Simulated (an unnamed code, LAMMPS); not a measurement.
# A vacancy of Si at several sites of glassy CaAl2SiO6 (110 atoms): runs compared

Aim: make a vacancy of Si at several sites of glassy CaAl2SiO6 (110 atoms), relax each, and compare their energies.

Computed with the unnamed code: Kohn-Sham DFT, PBE, PAW (set soft_2), plane waves.

### Step 1. The cell as built

The cell holds 110 atoms: 22 Al, 11 Ca, 66 O and 11 Si. Cell: a = 10.972 Å, b = 10.972 Å, c = 10.972 Å, α = 90.0°, β = 90.0°, γ = 90.0°. 110 atoms (22 Al, 11 Ca, 66 O, 11 Si) placed at random at 2.9 g/cm³, melted at 4500 K for 20 ps at fixed volume with the Morse and Coulomb pair potential with partial charges (Pedone, Malavasi, Menziani, Cormack and Segre, J. Phys. Chem. B 110, 11780 (2006)). Quenched from 4500 K to 300 K at 10 K/ps and fixed volume, held 20 ps at zero pressure.

Limits known from the start: The quench rate of 10 K/ps is many orders above laboratory rates, so the cell is likely richer in defects and strain than a real sample. The starting topology of bonds comes from the classical model, and needn't be the one that DFT or experiment would give. Sampling is at Γ alone, for a cell whose shortest periodic width is 11 Å.

### Step 2. The reference run

The reference is a single point at the end of the relaxation.

Every defect cell starts from the geometry of this run and is relaxed in the fixed cell.

Its input, with most atom lines left out:

```yaml
crystal:
  lattice:
    - [10.97159, 0.0, 0.0]
    - [0.0, 10.97159, 0.0]
    - [0.0, 0.0, 10.97159]
  atoms:
    - { symbol: Al, position: [0.8561, 0.34577, 0.71901] }
    - { symbol: Al, position: [0.25066, 0.97234, 0.14989] }
    - { symbol: Al, position: [0.10304, 0.636, 0.46275] }
    - { symbol: Al, position: [0.27336, 0.01034, 0.45509] }
    - { symbol: Al, position: [0.8482, 0.6165, 0.10725] }
    - { symbol: Al, position: [0.53459, 0.15154, 0.34836] }
    - { symbol: Al, position: [0.88672, 0.77976, 0.58917] }
    [... atom lines 8 to 110 left out ...]
kpoints:
  mp_grid: { grid: [1, 1, 1] }
hamiltonian:
  xc: pbe
scf:
  occupations: { method: gaussian, width: 0.05 }
output:
  forces: true
  stress: true
  populations: true
  dos:
    method: { smearing: { sigma: 0.08 } }
    de: 0.1
    projected: { site_lists: { Al: [Al], Ca: [Ca], O: [O], Si: [Si] } }
  eigenvalues: true
  write_density: true
  write_potential: true
  volumetric_format: npy
  elf: true
```

| Property | Result |
| --- | --- |
| free energy per atom | -694.6190 eV/atom |
| r.m.s. force component | 0.01341 eV/Å |
| pressure | 3.357 GPa |

Filled and empty levels are parted by 3.94 eV (at Γ alone); a semilocal functional tends to put such gaps too low. In a disordered cell it changes from sample to sample, and tail or defect levels can set it.

### Step 3. The runs

Each row is one run, on 4 threads of Arm Neoverse V1, shared host. The free energy is the program's total, comparable only between runs with the same functional, potentials and atoms.

| run | atoms | outcome | ionic steps, all passes | free energy (eV) | time | host memory (GiB) |
| --- | --- | --- | --- | --- | --- | --- |
| Single point at the start | 110 | converged | - | -76399.723 | 16 s | 1.8 |
| Relaxation | 110 | converged | 10 | -76408.095 | 2.3 min | 1.8 |
| Single point at the relaxed geometry | 110 | converged | - | -76408.095 | 29 s | 1.8 |
| Vacancy of Si, site Si101 | 109 | converged | 16 | -75759.420 | 12 min | 3.0 |
| Vacancy of Si, site Si100 | 109 | converged | 12 | -75759.589 | 10 min | 3.0 |
| Vacancy of Si, site Si102 | 109 | converged | 18 | -75758.868 | 14 min | 3.0 |
| Vacancy of Si, site Si105 | 109 | converged | 13 | -75757.945 | 10 min | 3.0 |
| Vacancy of Si, site Si103 | 109 | cut at the time limit | 7 | -75758.911 | 8 min | 3.0 |

The surroundings of site Si100, the cheapest one, after relaxation: 11 atoms, nearest first, with positions taken from that point. Atoms keep their numbers of the cell before the removal, where the removed atom was number 100.

| atom | x | y | z | distance (Å) | bonds | moment (μB) |
| --- | --- | --- | --- | --- | --- | --- |
| O59 | 0.72 | 0.57 | 1.65 | 1.89 | 2 | 0.44 |
| O34 | -0.51 | 1.90 | 0.11 | 1.97 | 2 | 0.44 |
| O86 | 0.84 | 0.67 | -1.65 | 1.97 | 3 | 0.51 |
| O41 | -1.91 | -0.60 | 0.03 | 2.00 | 3 | 0.73 |
| O66 | 1.23 | -1.66 | -0.71 | 2.19 | 3 | 0.03 |
| Al14 | -0.65 | 1.73 | -1.67 | 2.49 | 5 | 0.00 |
| Al11 | -0.45 | -0.34 | 2.63 | 2.68 | 4 | 0.00 |
| Al21 | 1.13 | -0.90 | -2.42 | 2.81 | 5 | 0.00 |
| O77 | -0.50 | -2.07 | 2.08 | 2.98 | 3 | 0.01 |
| Ca31 | -1.26 | -2.52 | -1.08 | 3.02 | 7 | 0.00 |
| Al13 | 2.51 | 0.82 | 1.51 | 3.04 | 4 | 0.00 |

The column of bonds counts only the pairs O-Al within 2.49 Å, O-Ca within 3.08 Å, O-Si within 2.08 Å; other neighbours, such as metal atoms beside each other in a compound, aren't counted, and periodic images can show an atom twice.

### Step 4. The sites compared

All these cells hold the same atoms, so their energies can be compared with no chemical potential.

| site | neighbours | mean distance (Å) | atoms within 6 Å | energy over the best site (eV) | before relaxation (eV) | gain on relaxing (eV) | moment (μB) |
| --- | --- | --- | --- | --- | --- | --- | --- |
| Si100 | O5 | 1.75 | 78 | 0.00 | 0.07 | 1.97 | 4.0 |
| Si101 | O4 | 1.63 | 74 | 0.17 | 0.00 | 1.74 | 4.0 |
| Si103 * | O4 | 1.64 | 80 | 0.68 | 0.38 | 1.61 | - |
| Si102 | O4 | 1.64 | 72 | 0.72 | 0.37 | 1.55 | 4.0 |
| Si105 | O4 | 1.65 | 74 | 1.64 | 1.16 | 1.42 | 4.0 |

* The relaxation didn't finish, so this cell's energy would fall further, and differences against it can move either way. Neighbours are those of the relaxed host within 2.16 Å (O-Si); other pairs aren't counted.

### Step 5. What came out

The cheapest site is Si100 (5 neighbours, O5); the dearest, Si105 (4 neighbours, O4), costs 1.6 eV more. By coordination the energies over the best site are 0.17 to 1.64 eV with 4 neighbours and 0.00 eV with 5 neighbours. Relaxation changes the order: the best site before relaxing was Si101.

Caveats: Defects are neutral and interact with their images. The reference ran with gaussian smearing of 0.05 eV, but 5 of the 5 defect cells with fermi-dirac smearing of 0.025 eV, spin polarised. In a disordered cell the relaxation can also rearrange atoms far from the site. In the spin-polarised runs the search for a state of lower energy was switched off. Only 5 of the 11 Si sites were tried; unless symmetry makes the others alike to these, a cheaper one may exist. A local or semilocal functional tends to spread out the unpaired spin of such defects. The stress is far from hydrostatic: its diagonal is 2.2, 1.9, 6.0 GPa, compression counted positive. The pressure of 3.4 GPa says that the cell would expand at this level of theory.

The DFT runs together took 58 min of wall time.

[Logs are printed without paths, hosts, clocks, repeated set-up lines and the standing remarks that a program may print on its own settings, such as how far it seeks lower states.]

[Hosts, paths, dates, database ids (printed as entryN), source tags and the programs' standing remarks are cut or masked in the printed files.]
